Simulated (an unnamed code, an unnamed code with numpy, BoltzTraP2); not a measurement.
# Band extrema and thermoelectric coefficients of AlP, part 2 of 2

Wanted: the gap, valleys, effective masses and constant-relaxation-time transport of AlP.

unnamed code; DFT LDA, scalar-relativistic, plane waves, PAW.

So far, gap on the ground-state mesh (eV): step 2 (a first look on a coarse mesh) 1.43; step 3 (k-mesh 8×8×8, smearing width 0.02 eV) 1.44; step 5 (k-mesh 8×8×8, smearing width 0.01 eV, other band count) 1.44.

The database entry behind the starting cell differs from later determinations by our own check (0.1 to 0.3 % short, probably kX units), so it need not match the best structure at ambient conditions.

### 6. Transport from the interpolated bands

The bands are interpolated by star functions and summed on a fine mesh. With rigid bands and one relaxation time τ, the Seebeck coefficient is free of τ and the conductivities scale with it.

This step: DFT LDA, scalar-relativistic, plane waves, PAW (unnamed code with numpy post-processing).

Numbers from this step:

```yaml
hole_density_of_states_mass_at_300_k: 2.33 m_e, all valleys
electron_density_of_states_mass_at_300_k: 0.768 m_e, all valleys; rough where light
gap_used: 1.438 eV
```

Rigid bands, constant relaxation time; rows that the mesh does not resolve are left out; x, y and z agree. Transport, by row, the first 40 of 48 rows:

| T (K) | doping (cm^-3, + holes) | mu - E_VBM (eV) | S x (uV/K) | sigma/tau x (1/(Ω m s)) | kappa_e/tau x (W/(m K s)) | S² sigma/tau x (W/(m K² s)) | R_H, B along z (cm³/C) | Lorenz number (1e-8 V²/K²) | conductivity mass (m_e) | minority/majority carriers | mean S with tau ~ 1/DOS (uV/K) |
| --- | --- | --- | --- | --- | --- | --- | --- | --- | --- | --- | --- |
| 300 | -1.00e21 | 1.844 | -28.2 | 6.46e19 | 4.70e14 | 5.15e10 | -0.00463 | 2.42 | 0.436 | 9.40e-33 | -11.5 |
| 300 | -3.00e20 | 1.636 | -53 | 2.21e19 | 1.55e14 | 6.21e10 | -0.0182 | 2.34 | 0.382 | 9.90e-29 | -27.4 |
| 300 | -1.00e20 | 1.532 | -98.3 | 8.01e18 | 5.17e13 | 7.75e10 | -0.0565 | 2.15 | 0.352 | 1.60e-26 | -63.4 |
| 300 | -3.00e19 | 1.468 | -175.5 | 2.51e18 | 1.48e13 | 7.72e10 | -0.19 | 1.96 | 0.337 | 6.50e-25 | -132 |
| 300 | -1.00e19 | 1.429 | -261.3 | 8.47e17 | 4.76e12 | 5.78e10 | -0.569 | 1.87 | 0.333 | 8.70e-24 | -214.5 |
| 300 | -3.00e18 | 1.394 | -361.9 | 2.55e17 | 1.40e12 | 3.34e10 | -1.9 | 1.83 | 0.331 | 1.10e-22 | -313.6 |
| 300 | -1.00e18 | 1.365 | -455.6 | 8.52e16 | 4.66e11 | 1.77e10 | -5.69 | 1.82 | 0.331 | 1.00e-21 | -406.9 |
| 300 | -1.00e17 | 1.305 | -653.7 | 8.52e15 | 4.65e10 | 3.64e9 | -56.9 | 1.82 | 0.331 | 1.10e-19 | -604.7 |
| 300 | 1.00e17 | 0.1756 | 803.2 | 5.29e15 | 2.57e10 | 3.41e9 | 55.2 | 1.62 | 0.533 | 1.10e-19 | 766.6 |
| 300 | 1.00e18 | 0.1159 | 604.8 | 5.29e16 | 2.57e11 | 1.93e10 | 5.51 | 1.62 | 0.533 | 1.10e-21 | 568.3 |
| 300 | 3.00e18 | 0.0874 | 510.2 | 1.59e17 | 7.72e11 | 4.13e10 | 1.84 | 1.62 | 0.533 | 1.20e-22 | 473.9 |
| 300 | 1.00e19 | 0.0556 | 406.7 | 5.28e17 | 2.58e12 | 8.74e10 | 0.549 | 1.63 | 0.533 | 1.00e-23 | 371.2 |
| 300 | 3.00e19 | 0.0254 | 312.7 | 1.58e18 | 7.84e12 | 1.55e11 | 0.182 | 1.65 | 0.534 | 1.10e-24 | 279.2 |
| 300 | 1.00e20 | -0.0119 | 211.6 | 5.24e18 | 2.72e13 | 2.34e11 | 0.0532 | 1.73 | 0.538 | 7.60e-26 | 182.4 |
| 300 | 3.00e20 | -0.0583 | 127 | 1.51e19 | 8.87e13 | 2.44e11 | 0.0169 | 1.95 | 0.558 | 4.20e-27 | 100.3 |
| 300 | 1.00e21 | -0.1491 | 64.1 | 4.60e19 | 3.14e14 | 1.89e11 | 0.0047 | 2.27 | 0.612 | 3.80e-29 | 42.2 |
| 600 | -1.00e21 | 1.836 | -56.6 | 6.42e19 | 9.16e14 | 2.06e11 | -0.00459 | 2.38 | 0.439 | 9.80e-17 | -24.7 |
| 600 | -3.00e20 | 1.623 | -101.9 | 2.16e19 | 2.84e14 | 2.24e11 | -0.0178 | 2.19 | 0.391 | 2.00e-14 | -59.4 |
| 600 | -1.00e20 | 1.508 | -168.9 | 7.68e18 | 9.26e13 | 2.19e11 | -0.0556 | 2.01 | 0.367 | 5.60e-13 | -120.2 |
| 600 | -3.00e19 | 1.422 | -260.7 | 2.37e18 | 2.71e13 | 1.61e11 | -0.187 | 1.91 | 0.357 | 9.80e-12 | -208.4 |
| 600 | -1.00e19 | 1.358 | -351.7 | 7.96e17 | 8.94e12 | 9.85e10 | -0.563 | 1.87 | 0.354 | 1.00e-10 | -298.1 |
| 600 | -3.00e18 | 1.294 | -454.2 | 2.40e17 | 2.67e12 | 4.94e10 | -1.88 | 1.86 | 0.353 | 1.20e-9 | -400.1 |
| 600 | -1.00e18 | 1.236 | -548.4 | 8.00e16 | 8.90e11 | 2.41e10 | -5.63 | 1.85 | 0.352 | 1.10e-8 | -494.3 |
| 600 | -1.00e17 | 1.117 | -746.7 | 8.00e15 | 8.90e10 | 4.46e9 | -56.3 | 1.85 | 0.352 | 1.10e-6 | -692.5 |
| 600 | 1.00e17 | 0.4067 | 883.9 | 4.92e15 | 5.07e10 | 3.84e9 | 50.7 | 1.72 | 0.573 | 1.10e-6 | 846.6 |
| 600 | 1.00e18 | 0.2876 | 685.5 | 4.92e16 | 5.07e11 | 2.31e10 | 5.07 | 1.72 | 0.573 | 1.10e-8 | 648.2 |
| 600 | 3.00e18 | 0.2306 | 590.9 | 1.47e17 | 1.52e12 | 5.15e10 | 1.69 | 1.72 | 0.573 | 1.20e-9 | 553.6 |
| 600 | 1.00e19 | 0.1679 | 487.3 | 4.91e17 | 5.08e12 | 1.17e11 | 0.506 | 1.72 | 0.574 | 1.10e-10 | 450.1 |
| 600 | 3.00e19 | 0.1097 | 393.1 | 1.47e18 | 1.53e13 | 2.27e11 | 0.168 | 1.73 | 0.575 | 1.20e-11 | 356.1 |
| 600 | 1.00e20 | 0.0427 | 291.2 | 4.87e18 | 5.17e13 | 4.12e11 | 0.05 | 1.77 | 0.579 | 9.50e-13 | 254.6 |
| 600 | 3.00e20 | -0.0276 | 201.9 | 1.43e19 | 1.60e14 | 5.84e11 | 0.0163 | 1.86 | 0.591 | 8.10e-14 | 166.2 |
| 600 | 1.00e21 | -0.1358 | 117.4 | 4.53e19 | 5.59e14 | 6.24e11 | 0.00465 | 2.06 | 0.623 | 3.00e-15 | 85.5 |
| 900 | -1.00e21 | 1.823 | -84.2 | 6.37e19 | 1.33e15 | 4.51e11 | -0.00451 | 2.33 | 0.443 | 3.00e-11 | -40.2 |
| 900 | -3.00e20 | 1.6 | -143.7 | 2.10e19 | 4.03e14 | 4.34e11 | -0.0173 | 2.13 | 0.402 | 1.80e-9 | -90.6 |
| 900 | -1.00e20 | 1.468 | -220.1 | 7.35e18 | 1.32e14 | 3.56e11 | -0.0541 | 2 | 0.383 | 2.90e-8 | -163.3 |
| 900 | -3.00e19 | 1.356 | -316.6 | 2.25e18 | 3.92e13 | 2.25e11 | -0.182 | 1.94 | 0.376 | 4.10e-7 | -258 |
| 900 | -1.00e19 | 1.266 | -409.1 | 7.54e17 | 1.30e13 | 1.26e11 | -0.549 | 1.92 | 0.374 | 3.90e-6 | -349.9 |
| 900 | -3.00e18 | 1.17 | -512 | 2.27e17 | 3.92e12 | 5.95e10 | -1.83 | 1.92 | 0.373 | 4.50e-5 | -452.7 |
| 900 | -1.00e18 | 1.085 | -605.9 | 7.57e16 | 1.37e12 | 2.78e10 | -5.49 | 2.01 | 0.372 | 4.10e-4 | -546.9 |
| 900 | -1.00e17 | 0.9088 | -755.7 | 8.05e15 | 7.91e11 | 4.60e9 | -49.9 | 10.9 | - | 0.038 | -733.1 |

Mean of the diagonal. Table of Seebeck coefficient by p-type doping:

| p-type doping (cm^-3) | 300 K (μV/K) | 600 K (μV/K) | 900 K (μV/K) |
| --- | --- | --- | --- |
| 1.0e17 | 803 | 884 | 816 |
| 1.0e18 | 605 | 686 | 736 |
| 3.0e18 | 510 | 591 | 642 |
| 1.0e19 | 407 | 487 | 539 |
| 3.0e19 | 313 | 393 | 445 |
| 1.0e20 | 212 | 291 | 342 |
| 3.0e20 | 127 | 202 | 251 |
| 1.0e21 | 64.1 | 117 | 159 |

Density of states against energy, zero at the valence-band maximum; read off at these points:

| energy (eV) | density of states (states/eV/cell) |
| --- | --- |
| -1.4 | 1.56 |
| -1.2 | 1.53 |
| -1.0 | 1.5 |
| -0.8 | 1.55 |
| -0.6 | 0.943 |
| -0.4 | 0.666 |
| -0.2 | 0.462 |
| 0.0 | 0.023 |
| 0.2 | 0 |
| 0.4 | 0 |
| 0.6 | 0 |
| 0.8 | 0 |
| 1.0 | 0 |
| 1.2 | 0 |
| 1.4 | 0 |
| 1.6 | 0.091 |
| 1.8 | 0.149 |
| 2.0 | 0.217 |
| 2.2 | 0.332 |
| 2.4 | 0.497 |
| 2.6 | 0.623 |
| 2.8 | 0.770 |

Settings: bands on 20×20×20 points, 1607 star functions (5 a point), sums on 120×120×120; no shift of the gap.

The thermal density-of-states mass of electrons, 0.77 mₑ, agrees with 0.74 mₑ from the curvature and the valley count.

### 7. The same bands in BoltzTraP2

A public code on the same bands checks the own sums.

This step: DFT LDA, scalar-relativistic, plane waves, PAW; rigid bands, constant relaxation time (BoltzTraP2 26.3.1).

The run is started by

```
btp2 -vv -n 2 interpolate -m 8 -e -0.1 -E 0.1 boltztrap.boltztrap
btp2 -vv -n 2 integrate interpolation.bt2 300:1000:300
```

Numbers of over 12 decimals in the logs are rounded to 6 here.

Output:

```text
[... loader messages cut ...]
INFO    │ successfully loaded a VASP calculation
INFO    │ Fermi energy: 0.206979
INFO    │ Number of independent second-order linear response tensors: 1
INFO    │ Nvalence (before BANDANA) = 8.0
INFO    │ BANDANA output
INFO    │ 1 -0.025171 0.180566 True
INFO    │ 2 0.048516 0.180566 True
INFO    │ 3 0.075307 0.180566 True
INFO    │ 4 0.233392 0.339056 True
INFO    │ 5 0.266223 0.423362 True
INFO    │ Nvalence (after BANDANA chops off low and high lying bands) = 6.0
INFO    │ there are 256 irreducible k points in the input
INFO    │ 2048 irreducible k points have been requested
INFO    │ 48 unique rotations
INFO    │ 98304 total k points in the sphere
INFO    │ 2374 irreducible k points have been generated
INFO    │ the interpolation took 1.05 s
INFO    │ about to save the results to <dir>
INFO    │ saving the results took 0.144 s
INFO    │ successfully loaded a BT2 calculation
INFO    │ Fermi energy: 0.206979
INFO    │ sucessfully loaded interpolation.bt2
INFO    │ rebuilding the bands took 1.04 s
INFO    │ computing the DOS took 0.64 s
INFO    │ smoothing the DOS took 0.000809 s
INFO    │ Temperatures: [300. 600. 900.]
INFO    │ Fermi level from DFT: 0.206979
INFO    │ Refined Fermi level: 0.206994
INFO    │ Intrinsic chemical potential for each T: [0.20699429 0.20699429 0.20699429]
INFO    │ Chemical potentials: [0.00126376 0.00173834 0.00221293 0.00268751 0.00316209 0.00363667
INFO    │  ...
INFO    │ computing the FD moments took 0.318 s
INFO    │ trace output file: interpolation.trace
INFO    │ conductivity/seebeck output file: interpolation.condtens
INFO    │ Hall coefficient output file: interpolation.halltens
INFO    │ JSON output file: interpolation.btj
```

Wall time 7.1 s (2 threads of Arm Neoverse V1, shared host); peak memory 0.62 GiB; 8.3 s of CPU time.

Resolved: 1.6 or more steps of the interpolation mesh to the thermal or Fermi wavevector, and some 400 points in the thermal shell; interpolated between the rows of .condtens and .halltens to the stated doping; x, y and z agree. Transport, by row:

| T (K) | doping (cm^-3, + holes) | mu - E_VBM (eV) | S x (uV/K) | sigma/tau x (1/(Ω m s)) | kappa_e/tau x (W/(m K s)) | R_H xyz, B along z (cm³/C) | resolved by the mesh |
| --- | --- | --- | --- | --- | --- | --- | --- |
| 300 | -1.00e21 | 1.844 | -27.3 | 6.41e19 | 4.72e14 | -0.00466 | yes |
| 300 | -3.00e20 | 1.635 | -51.8 | 2.21e19 | 1.56e14 | -0.0182 | no |
| 300 | -1.00e20 | 1.532 | -100.8 | 8.04e18 | 5.14e13 | -0.0561 | no |
| 300 | -3.00e19 | 1.468 | -176.2 | 2.46e18 | 1.49e13 | -0.194 | no |
| 300 | -1.00e19 | 1.429 | -261.3 | 8.28e17 | 4.78e12 | -0.586 | no |
| 300 | -1.00e18 | 1.364 | -455.3 | 8.29e16 | 4.67e11 | -5.89 | no |
| 300 | 1.00e18 | 0.1159 | 606.3 | 5.28e16 | 2.49e11 | 5.45 | yes |
| 300 | 1.00e19 | 0.0556 | 408 | 5.29e17 | 2.52e12 | 0.542 | yes |
| 300 | 3.00e19 | 0.0254 | 313.7 | 1.59e18 | 7.66e12 | 0.179 | yes |
| 300 | 1.00e20 | -0.0119 | 211.9 | 5.26e18 | 2.66e13 | 0.0522 | yes |
| 300 | 3.00e20 | -0.0581 | 125.7 | 1.51e19 | 8.78e13 | 0.0168 | no |
| 300 | 1.00e21 | -0.1492 | 63.2 | 4.60e19 | 3.10e14 | 0.00469 | yes |
| 600 | -1.00e21 | 1.836 | -56.8 | 6.40e19 | 9.17e14 | -0.0046 | yes |
| 600 | -3.00e20 | 1.623 | -101.2 | 2.16e19 | 2.84e14 | -0.0178 | yes |
| 600 | -1.00e20 | 1.508 | -169.3 | 7.69e18 | 9.19e13 | -0.0554 | no |
| 600 | -3.00e19 | 1.422 | -261.5 | 2.36e18 | 2.70e13 | -0.188 | yes |
| 600 | -1.00e19 | 1.358 | -352.5 | 7.92e17 | 8.90e12 | -0.567 | yes |
| 600 | -1.00e18 | 1.236 | -549.2 | 7.94e16 | 8.85e11 | -5.69 | yes |
| 600 | 1.00e18 | 0.2877 | 685.1 | 4.90e16 | 5.02e11 | 5.03 | yes |
| 600 | 1.00e19 | 0.168 | 487 | 4.90e17 | 5.05e12 | 0.503 | yes |
| 600 | 3.00e19 | 0.1098 | 392.8 | 1.47e18 | 1.52e13 | 0.167 | yes |
| 600 | 1.00e20 | 0.0429 | 290.7 | 4.85e18 | 5.15e13 | 0.0497 | yes |
| 600 | 3.00e20 | -0.0275 | 201.5 | 1.43e19 | 1.60e14 | 0.0163 | yes |
| 600 | 1.00e21 | -0.136 | 117.4 | 4.50e19 | 5.60e14 | 0.00466 | yes |
| 900 | -1.00e21 | 1.823 | -84.4 | 6.36e19 | 1.34e15 | -0.00452 | yes |
| 900 | -3.00e20 | 1.6 | -143.3 | 2.10e19 | 4.03e14 | -0.0173 | yes |
| 900 | -1.00e20 | 1.468 | -220.1 | 7.35e18 | 1.32e14 | -0.054 | yes |
| 900 | -3.00e19 | 1.356 | -316.7 | 2.25e18 | 3.90e13 | -0.183 | yes |
| 900 | -1.00e19 | 1.266 | -409.3 | 7.53e17 | 1.29e13 | -0.55 | yes |
| 900 | -1.00e18 | 1.085 | -606.2 | 7.55e16 | 1.35e12 | -5.51 | yes |
| 900 | 1.00e18 | 0.4789 | 735.5 | 4.66e16 | 8.46e11 | 4.81 | yes |
| 900 | 1.00e19 | 0.2999 | 538.7 | 4.65e17 | 7.44e12 | 0.482 | yes |
| 900 | 3.00e19 | 0.2135 | 444.4 | 1.39e18 | 2.24e13 | 0.16 | yes |
| 900 | 1.00e20 | 0.1162 | 341.9 | 4.62e18 | 7.50e13 | 0.0479 | yes |
| 900 | 3.00e20 | 0.0198 | 250.7 | 1.37e19 | 2.28e14 | 0.0158 | yes |
| 900 | 1.00e21 | -0.1121 | 159 | 4.41e19 | 7.87e14 | 0.00456 | yes |

Where its mesh resolves the carriers it lies within 2 µV/K of the own sums, in the mean over directions.

### 8. Transport again, with the gap or the interpolation changed

Another number of star functions tests whether the interpolation has settled.

This step: DFT LDA, scalar-relativistic, plane waves, PAW (unnamed code with numpy post-processing).

Numbers from this step:

| Quantity | Value |
| --- | --- |
| hole density-of-states mass at 300 K | 2.32 m_e, all valleys |
| electron density-of-states mass at 300 K | 0.769 m_e, all valleys; rough where light |

Mean of the diagonal. Table of Seebeck coefficient by n-type doping:

| n-type doping (cm^-3) | 300 K (μV/K) | 600 K (μV/K) | 900 K (μV/K) |
| --- | --- | --- | --- |
| 1.0e17 | -654 | -747 | -756 |
| 1.0e18 | -456 | -548 | -606 |
| 3.0e18 | -362 | -454 | -512 |
| 1.0e19 | -261 | -352 | -409 |
| 3.0e19 | -176 | -261 | -316 |
| 1.0e20 | -98.3 | -169 | -220 |
| 3.0e20 | -53 | -102 | -144 |
| 1.0e21 | -28.2 | -56.6 | -84.2 |

Mean of the diagonal. Seebeck coefficient against p-type doping:

| p-type doping (cm^-3) | 300 K (μV/K) | 600 K (μV/K) | 900 K (μV/K) |
| --- | --- | --- | --- |
| 1.0e17 | 804 | 884 | 816 |
| 1.0e18 | 605 | 686 | 736 |
| 3.0e18 | 511 | 591 | 643 |
| 1.0e19 | 407 | 488 | 539 |
| 3.0e19 | 313 | 394 | 445 |
| 1.0e20 | 212 | 292 | 342 |
| 3.0e20 | 128 | 202 | 251 |
| 1.0e21 | 64.3 | 118 | 159 |

Settings: bands on 20×20×20 points, 3700 star functions (12 a point), sums on 120×120×120; no shift of the gap.

For p-type 1e18 cm⁻³ at 900 K the Seebeck coefficient goes from 736 to 736 µV/K.

### 9. Outcome

```json
{"gap": "1.438 eV, indirect", "valence-band maximum": "Γ", "conduction-band minimum": "X", "electron masses (mₑ)": "0.243, 0.243, 0.78", "electron valleys": "3", "hole masses along [100], from the top branch down (mₑ)": "0.506, 0.506, 0.186", "hole masses along [111], from the top branch down (mₑ)": "1.38, 1.38, 0.131", "Seebeck coefficient at 300 K, n-type 1e19 cm⁻³ (x, y, z)": "-261, -261, -261 µV/K", "Seebeck coefficient at 300 K, p-type 1e19 cm⁻³ (x, y, z)": "407, 407, 407 µV/K"}
```

AlP has an indirect gap of 1.44 eV at this level, from Γ to X, with conductivity masses of 0.32 mₑ (from the curvature) for electrons and 0.53 mₑ (thermal average) for holes. The conduction valley is strongly anisotropic: its heaviest mass is 3.2 times its lightest. The valence top is 3-fold degenerate, so holes have several branches whose masses depend on direction. At 1e20 cm⁻³ and 300 K the power factor over τ is larger for holes, by a factor of 3.0; equal relaxation times are assumed, which favours heavy bands. BoltzTraP2 and the finer own interpolation differ by 0 µV/K in the median over 29 shared points, 2 at most. Between 1e17 and 1e18 cm⁻³ the Seebeck coefficient of holes falls by 198 µV/K, the (k/e) ln 10 = 198 µV/K a decade of a non-degenerate gas. Semilocal functionals usually give gaps that are too small, and light masses that are too light along with them. Without spin–orbit coupling the valence top is threefold; the coupling would split off one band and change the heavy-hole masses.

[Launcher and loader lines and one remark on files are left out of these logs.]

[Logs are printed without paths, hosts, clocks, repeated set-up lines and the standing remarks that a program may print on its own settings, such as how far it seeks lower states.]

[Hosts, paths, dates, database ids (printed as entryN), source tags and the programs' standing remarks are cut or masked in the printed files.]
